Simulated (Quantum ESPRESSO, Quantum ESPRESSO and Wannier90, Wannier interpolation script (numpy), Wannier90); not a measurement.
## Strain and the Hall conductivities of Te2Pt

How sensitive is the Hall response of Te2Pt to the lattice?

Method: PBE, plane waves, spinors with spin–orbit coupling; Wannier interpolation, in Quantum ESPRESSO and Wannier90.

The database entry behind the starting cell differs from later determinations by our own check (about 0.4 % short, ideal inner coordinate), so it need not match the best structure at ambient conditions.

### Step 1. Starting point

Symmetry: P-3m1, No. 164, trigonal system. The conventional cell has a = 4.010 Å, b = 4.010 Å, c = 5.201 Å, α = 90.00°, β = 90.00°, γ = 120.00°. Nearest to Te lie 3 Pt at 2.66 Å. Pt has 6 Te at 2.66 Å nearest. Farther neighbours and most contacts between anions are not listed.

Coordinates:

```cif
data_structure
_symmetry_space_group_name_H-M 'P-3m1'
_symmetry_Int_Tables_number 164
_cell_length_a 4.0100
_cell_length_b 4.0100
_cell_length_c 5.2010
_cell_angle_alpha 90.000
_cell_angle_beta 90.000
_cell_angle_gamma 120.000
_cell_volume 72.43
loop_
_atom_site_label
_atom_site_type_symbol
_atom_site_symmetry_multiplicity
_atom_site_Wyckoff_symbol
_atom_site_fract_x
_atom_site_fract_y
_atom_site_fract_z
_atom_site_occupancy
Te1 Te 2 d 0.33333 0.66667 0.25000 1
Pt1 Pt 1 a 0.00000 0.00000 0.00000 1
```

The cell is taken from the Crystallography Open Database. 

### Step 2. Self-consistent run, Quantum ESPRESSO

Without spin–orbit coupling the spin Hall conductivity of a non-magnetic crystal vanishes, so the run uses two-component states. It also sets the energy scale for the windows of the Wannier step.

The input, scf.in:

```
&control
  calculation = 'scf', prefix = 'w', outdir = './tmp', pseudo_dir = './pseudo'
/
&system
  ibrav = 0, nat = 3, ntyp = 2
  ecutwfc = 71
  occupations = 'smearing', smearing = 'fd', degauss = 0.003675
  nbnd = 59
  noncolin = .true., lspinorb = .true.
/
&electrons
  conv_thr = 1e-09, mixing_beta = 0.4, mixing_mode = 'plain', electron_maxstep = 100
/
CELL_PARAMETERS angstrom
 4.01000000 0.00000000 0.00000000
 -2.00500000 3.47276187 0.00000000
 0.00000000 0.00000000 5.20100000
ATOMIC_SPECIES
 Te 1.0 Te.upf
 Pt 1.0 Pt.upf
ATOMIC_POSITIONS crystal
 Te 0.33333333 0.66666667 0.25000000
 Te 0.66666667 0.33333333 0.75000000
 Pt 0.00000000 0.00000000 0.00000000
K_POINTS automatic
 6 6 4 0 0 0
```

Command:

```console
$ OMP_NUM_THREADS=1 mpirun -n 8 pw.x -nk 8 -in scf.in > scf.out
```

The program printed:

```text
[excerpt: banner, timings and solver notes left out]
Program PWSCF v.7.5 starts
     bravais-lattice index     =            0
     lattice parameter (alat)  =       7.5778  a.u.
     unit-cell volume          =     488.7681 (a.u.)^3
     number of atoms/cell      =            3
     number of atomic types    =            2
     number of electrons       =        50.00
     number of Kohn-Sham states=           59
[...]
Called by electrons:
     Called by c_bands:
     Called by *egterg:
     Called by h_psi:
                                        0.00s GPU  (     151 calls)
     General routines
     Parallel routines
=------------------------------------------------------------------------------=
   JOB DONE.
=------------------------------------------------------------------------------=
=------------------------------------------------------------------------------=
   JOB DONE.
=------------------------------------------------------------------------------=
[key lines of the parts left out:]
!    total energy              =    -680.93532814 Ry
the Fermi energy is    14.5080 ev
convergence has been achieved in  10 iterations
```

Elapsed: 38 s, on 8 MPI ranks of Arm Neoverse V2, shared host.

Numbers from this step:

```yaml
fermi_energy: 14.51 eV
```

The run, held to time reversal, converged; its Fermi energy lies at 14.51 eV on this program's zero.

### Step 3. Non-self-consistent run

This interface needs every point of a uniform mesh, without symmetry, and many empty states for the outer window.

The input, nscf.in:

```
&control
  calculation = 'nscf', prefix = 'w', outdir = './tmp', pseudo_dir = './pseudo', verbosity = 'low'
/
&system
  ibrav = 0, nat = 3, ntyp = 2
  ecutwfc = 71
  occupations = 'smearing', smearing = 'fd', degauss = 0.003675
  nbnd = 72
  noncolin = .true., lspinorb = .true.
  nosym = .true., noinv = .true.
/
&electrons
  conv_thr = 1e-09, mixing_beta = 0.4, mixing_mode = 'plain', electron_maxstep = 100, diago_full_acc = .true.
/
CELL_PARAMETERS angstrom
 4.01000000 0.00000000 0.00000000
 -2.00500000 3.47276187 0.00000000
 0.00000000 0.00000000 5.20100000
ATOMIC_SPECIES
 Te 1.0 Te.upf
 Pt 1.0 Pt.upf
ATOMIC_POSITIONS crystal
 Te 0.33333333 0.66666667 0.25000000
 Te 0.66666667 0.33333333 0.75000000
 Pt 0.00000000 0.00000000 0.00000000
K_POINTS crystal
48
 0.0000000000 0.0000000000 0.0000000000 0.02083333
 0.0000000000 0.0000000000 0.3333333333 0.02083333
 0.0000000000 0.0000000000 0.6666666667 0.02083333
 ... (the rest of the uniform mesh)
```

Command:

```console
$ OMP_NUM_THREADS=1 mpirun -n 8 pw.x -nk 8 -in nscf.in > nscf.out
```

The program printed:

```text
[excerpt: banner, timings and solver notes left out]
[banner, memory and clock lines left out]
     bravais-lattice index     =            0
     lattice parameter (alat)  =       7.5778  a.u.
     unit-cell volume          =     488.7681 (a.u.)^3
     number of atoms/cell      =            3
     number of atomic types    =            2
     number of electrons       =        50.00
     number of Kohn-Sham states=           72
     kinetic-energy cutoff     =      71.0000  Ry
     charge density cutoff     =     284.0000  Ry
[...]
7.7777   7.7777   8.0333   8.0333   8.8526   8.8526   9.5342   9.5342
     9.9440   9.9440  10.7513  10.7513  11.2805  11.2805  11.9611  11.9611
    12.4243  12.4243  15.3027  15.3027  16.6057  16.6057  19.2785  19.2785
    20.4709  20.4709  20.9116  20.9116  21.8539  21.8539  22.2407  22.2407
    23.5177  23.5177  24.5069  24.5069  26.1197  26.1197  26.5359  26.5359
     the Fermi energy is    14.5270 ev
     (compare with:    14.5080 eV, computed in scf)
     XML data file, pseudopotentials, collected wavefunctions
                                        0.00s GPU  (     305 calls)
                                        0.00s GPU  (     305 calls)
```

The job ended after 78 s (8 MPI ranks; 10 min of CPU time).

### Step 4. Overlaps, projections and spin matrices

Overlaps between neighbouring points give spreads and the position operator; the spin matrices serve the spin current.

The input, pw2wan.in:

```
&inputpp
  outdir = './tmp', prefix = 'w', seedname = 'w'
  write_mmn = .true., write_amn = .true., write_spn = .true., spn_formatted = .true.
/
```

Command:

```console
$ OMP_NUM_THREADS=1 mpirun -n 8 pw2wannier90.x -in pw2wan.in > pw2wannier90.out
```

The program printed:

```text
[excerpt: banner, timings and solver notes left out]
[banner, memory and clock lines left out]
     Reading nscf_save data
     ./tmp/w.save/
     IMPORTANT: XC functional enforced from input :
     Exchange-correlation= PBE
                           (   1   4   3   4   0   0   0)
     Any further DFT definition will be discarded
     Please, verify this is what you really want
     Reading collected, re-writing distributed wavefunctions
      Spin CASE ( non-collinear )
  Wannier mode is: standalone
  -----------------
  *** Reading nnkp
  -----------------
[...]
-0.000005    0.577353    0.324252  1  1  1    1.000000
[... cut ...]
  *** Compute  A projections
  Number of local k points =       48
  AMN calculated
  ---------------
  *** Compute  M
  ---------------
  Number of local k points =       48
  MMN calculated
  ------------------
  *** Compute  Spin
  ------------------
  Number of local k points =       48
  SPIN calculated
  *** Orbital terms are not computed
  *** SHC terms are not computed
  ----------------
  *** Write bands
  ----------------
  *** Plot info is not printed
  *** Parity info is not printed
  ------------
  *** Stop pp
  ------------
     Internal routines:
     Internal routines:
```

It took 13 s on 8 MPI ranks; 1.7 min of CPU time.

### Step 5. Wannier90

The subspace is chosen for smoothness across the zone with the frozen states kept; with no localisation steps the functions are the projections of the trial orbitals on that subspace.

The input, w.win:

```
num_wann = 28
num_bands = 44
exclude_bands = 1-28
dis_win_max = 24.57
dis_froz_max = 17.51
dis_num_iter = 40
dis_conv_tol = 1e-7
dis_mix_ratio = 0.8
num_iter = 0
conv_tol = 1e-6
conv_window = 4
num_print_cycles = 50
guiding_centres = true
spinors = true
spn_formatted = true
write_u_matrices = true
begin projections
f=0.333333,0.666667,0.250000:s;p
f=0.666667,0.333333,0.750000:s;p
f=0.000000,0.000000,0.000000:s;d
end projections
begin unit_cell_cart
ang
 4.01000000 0.00000000 0.00000000
 -2.00500000 3.47276187 0.00000000
 0.00000000 0.00000000 5.20100000
end unit_cell_cart
begin atoms_frac
Te 0.33333333 0.66666667 0.25000000
Te 0.66666667 0.33333333 0.75000000
Pt 0.00000000 0.00000000 0.00000000
end atoms_frac
mp_grid = 4 4 3
begin kpoints
 0.0000000000 0.0000000000 0.0000000000
 0.0000000000 0.0000000000 0.3333333333
 0.0000000000 0.0000000000 0.6666666667
 ... (the rest of the uniform mesh)
end kpoints
```

Command:

```console
$ OMP_NUM_THREADS=1 mpirun -n 8 wannier90.x w > wannier90.out
```

The program printed:

```text
[excerpt: banners, tables of k-points and intermediate centres left out]
                                    SYSTEM
                                    ------
                              Lattice Vectors (Ang)
                    a_1     4.010000   0.000000   0.000000
                    a_2    -2.005000   3.472762   0.000000
                    a_3     0.000000   0.000000   5.201000
                   Unit Cell Volume:      72.42796  (Ang^3)
                        Reciprocal-Space Vectors (Ang^-1)
                    b_1     1.566879   0.904638  -0.000000
[...]
 All done: wannier90 exiting
```

This step gave:

* gauge-invariant spread: 40.33 Å²
* diagonal spread: 2.728 Å²
* off-diagonal spread: 18.55 Å²
* total spread: 61.61 Å²

Interpolated by postw90 (geninterp) along a path through the zone, the model misses the run's bands near the Fermi energy by 82 meV r.m.s. (327 meV at most).

### Step 6. Berry-phase sums

Now the model is summed over the zone. Several meshes show the convergence; the finer ones use the symmetry of the state to skip equivalent points.

A script takes Wannier90's subspace and gauge as they are, with no iterations of its own, and reads the exact spin matrices. Pairs of states closer than 0.02 eV are damped in the spin and orbital sums (the key broadening serves the optics alone). Meshes are rounded to multiples of the Wannier mesh, and the results are averaged over the point group, which imposes its zeros and equalities. 

The input, berry.in:

```
seed = w
model = wannier90
reduce_mesh = true
fermi_energy = 14.50804
temperature = 300
threads = 8
electrons = 22
meshes = 28 28 21  60 60 45  88 88 66
outer_window = -0.08 24.57
frozen_window = -0.08 17.51
broadening = 0.2
```

Command:

```console
$ python berry.py berry.in
```

The program printed:

```text
Wannier interpolation of Berry-phase quantities

 bands 44, functions 28, k-points 48 (4 4 3), neighbours 8
 states in the outer window: 34 to 42; frozen: 26 to 28
 subspace: Omega_I = 40.3328 A^2 [...]; least singular value of the projections 3.86e-11; [...]; share on the trial orbitals 0.9561
 total spread 61.6129 A^2
   n      centre (A)                     spread (A^2)
   1    0.0004    2.3154    1.2856     1.6843
   2    0.0002    2.3147    1.2837     1.6906
   3    0.0008    2.3156    1.2569     2.7934
   4    0.0003    2.3143    1.2518     2.7936
   5    0.0001    2.2902    1.2859     2.7140
   6    0.0003    2.2902    1.2859     2.7139
[...]
sums are averaged over 24 operations of the point group (12 with time reversal)
 Fermi level of the model for 22 electrons at 300 K: 14.5702 eV (+62 meV from the typed one)
 model ready after 2 s

 anomalous Hall conductivity at the Fermi level (S/cm)
   mesh            T = 0: yz          zx          xy    |  T: yz          zx          xy       seconds   points summed
   28   28   21          0.0         0.0         0.0  |         0.0         0.0         0.0       3.3     16464
   60   60   45          0.0         0.0         0.0  |         0.0         0.0         0.0       3.4     16752
   88   88   66          0.0         0.0         0.0  |         0.0         0.0         0.0       9.5     49152
 mesh 28 28 21: spin Hall z:xy x:yz y:zx      48.0     100.7     138.7; orbital    -748.6    -284.7     654.6; Nernst   0.000   0.000   0.000
 mesh 60 60 45: spin Hall z:xy x:yz y:zx      38.7      71.5     121.2; orbital    -759.9    -279.4     644.4; Nernst   0.000   0.000   0.000
 mesh 88 88 66: spin Hall z:xy x:yz y:zx      38.1      72.5     121.2; orbital    -758.3    -272.2     648.0; Nernst   0.000   0.000   0.000
 largest part removed by the averaging on the shifted mesh 28 28 21 (noise of model and mesh): ahc 2, shc 23, ohc 30

 at the Fermi level, T = 300 K: states below 22.000, density of states 1.284 /eV a cell
[...]
plasma energies xx yy zz (eV):    4.799    4.799    4.540
[...]
spin Hall conductivity ((hbar/e) S/cm); rows current, columns field
   x         2.2        0.0        0.0
             0.0       -2.2       72.5
             0.0     -121.2        0.0
   y         0.0       -2.2      -72.5
            -2.2        0.0        0.0
           121.2        0.0        0.0
   z         0.0       38.1        0.0
           -38.1        0.0        0.0
             0.0        0.0        0.0
 orbital (atom-centred) Hall conductivity ((hbar/e) S/cm); rows current, columns field
   x       -28.3        0.0        0.0
             0.0       28.3     -272.2
             0.0     -648.0        0.0
   y         0.0       28.3      272.2
            28.3        0.0        0.0
           648.0        0.0        0.0
   z         0.0     -758.3        0.0
           758.3        0.0        0.0
             0.0        0.0        0.0
[...]
done after 19 s
```

Elapsed: 19 s, on 8 threads; peak memory 0.24 GiB.

The model misses the run's bands near the Fermi energy by more than 50 meV r.m.s. or 400 meV, so its sums are not taken as properties.

This step gave:

| Property | Result |
| --- | --- |
| least singular value of the projections | 3.86e-11 |
| miss along the path near the Fermi energy, r.m.s. | 0.0816 eV |
| miss along the path near the Fermi energy, largest | 0.3272 eV |

### Step 7. SCF on spinors, Quantum ESPRESSO

The cell is changed (volume strain -0.080, counted from the unstrained cell), and the chain is run anew.

The cell differs from the one that the last finished run ended in (a 4.010 → 3.900 Å, b 4.010 → 3.900 Å, c 5.201 → 5.058 Å).

Edit scf.in of step 2 so:

```diff
@@ -14,5 +14,5 @@
 CELL_PARAMETERS angstrom
- 4.01000000 0.00000000 0.00000000
- -2.00500000 3.47276187 0.00000000
- 0.00000000 0.00000000 5.20100000
+ 3.90008119 0.00000000 0.00000000
+ -1.95004060 3.37756939 0.00000000
+ 0.00000000 0.00000000 5.05843449
 ATOMIC_SPECIES
```

Command:

```console
$ OMP_NUM_THREADS=1 mpirun -n 8 pw.x -nk 8 -in scf.in > scf.out
```

The program printed:

```text
[excerpt: banner, timings and solver notes left out]
[banner, memory and clock lines left out]
     bravais-lattice index     =            0
     lattice parameter (alat)  =       7.3701  a.u.
     unit-cell volume          =     449.6666 (a.u.)^3
     number of atoms/cell      =            3
     number of atomic types    =            2
     number of electrons       =        50.00
     number of Kohn-Sham states=           59
[...]
The total energy is F=E-TS. E is the sum of the following terms:
     one-electron contribution =    -264.97242814 Ry
     hartree contribution      =     157.68214020 Ry
     xc contribution           =    -146.55842478 Ry
     ewald contribution        =    -427.04453690 Ry
     convergence has been achieved in  10 iterations
     XML data file, charge density, pseudopotentials, collected wavefunctions
                                        0.00s GPU  (     143 calls)
                                        0.00s GPU  (     143 calls)
[key lines of the parts left out:]
!    total energy              =    -680.89370328 Ry
the Fermi energy is    16.3375 ev
```

Run time: 32 s. Hardware: 8 MPI ranks; 4.2 min of CPU time.

Read from the output:

```
Fermi energy : 16.34 eV
```

The run, held to time reversal, converged; its Fermi energy lies at 16.34 eV on this program's zero.

(Continued in part 2 of 2.)

[Logs and program files are shortened in this print: banners, set-up blocks, solver, clock and traceback lines can be left out without a mark of their own.]

[Logs are printed without paths, hosts, clocks, repeated set-up lines and the standing remarks that a program may print on its own settings, such as how far it seeks lower states.]

[Hosts, paths, dates, database ids (printed as entryN), source tags and the programs' standing remarks are cut or masked in the printed files.]

[Where a cell is said to come from a database of computed structures, the database is the Materials Project.]

[Lattice constants of own cells that a recipe calls measured were typed without a cited source.]
